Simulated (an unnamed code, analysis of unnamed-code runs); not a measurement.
# Calculated records

### Na2WO4 (Fd-3m):Ir_W (−2), core-level shifts

The cell holds 56 atoms: 16 Na, 7 W, 1 Ir and 32 O. Cell: a = 9.109 Å, b = 9.109 Å, c = 9.109 Å, α = 90.0°, β = 90.0°, γ = 90.0°. It derives from Na2WO4 (space group Fd-3m). Nearest the centre at fractional (0.500, 0.500, 0.500): Ir24 at 0.41 Å, O53 at 1.72 Å, O47 at 1.93 Å, O42 at 1.93 Å, O52 at 1.94 Å, Na5 at 3.55 Å, Na1 at 3.55 Å, Na9 at 3.56 Å. The cell carries charge −1.

| Quantity | Value |
| --- | --- |
| method | plane-wave PAW DFT, PBEsol; single point of a charged defect supercell with a full core hole on one atom; PAW set soft_1 (and 1 further level or step) |
| program | unnamed code and analysis of the unnamed code runs 0.2.0 |
| settings of one run | cutoff 420 eV, 1×1×1 k-mesh, smearing width 0.01 eV, host energy dense -2208.24 eV/atom, host miss at planned k 0.00293916 eV/atom, planned k 1x1x1 Gamma-centred, hole atom 2, distance 3.71 Å, PAW set soft 1, cell from the host's, relaxed in a run of its own |
| cost | 7 runs, 2.3 min in all on 4 threads of Arm Neoverse V1, shared host (the runs of this entry) |
| notes | The cell carries charge −1 in a uniform background. The run is spin-polarised, with a total moment of 1.00 μB a cell (absolute 1.15). One k-point samples the zone, so gaps and level spacings can miss the band edges. The program’s warnings: stability check not made. What this leaves open: sampling at the zone centre alone can move energies of charged and open-shell states by tenths of an eV or more in cells of this size; PBEsol makes the gap too small and tends to spread out bound carriers; spin–orbit coupling, which can matter with heavy atoms, is left out. |
| shift of O 1s on O53, 1.7 Å from the centre | -3.58 eV |
| shift of O 1s on O47, 1.9 Å from the centre | -1.59 eV |
| shift of Na 1s on Na5, 3.6 Å from the centre | -0.76 eV |
| shift of Na 1s on Na3, 3.7 Å from the centre | -0.47 eV |

The largest shift is -3.58 eV, on O53: a lower binding energy, as for an atom that has gained charge or whose hole is screened by the defect's electrons. Total-energy differences hold the final-state screening. The far atom is only some ångströms off, so it stands for the bulk roughly; holes see their images.

[Hosts, paths, dates, database ids (printed as entryN), source tags and the programs' standing remarks are cut or masked in the printed files.]
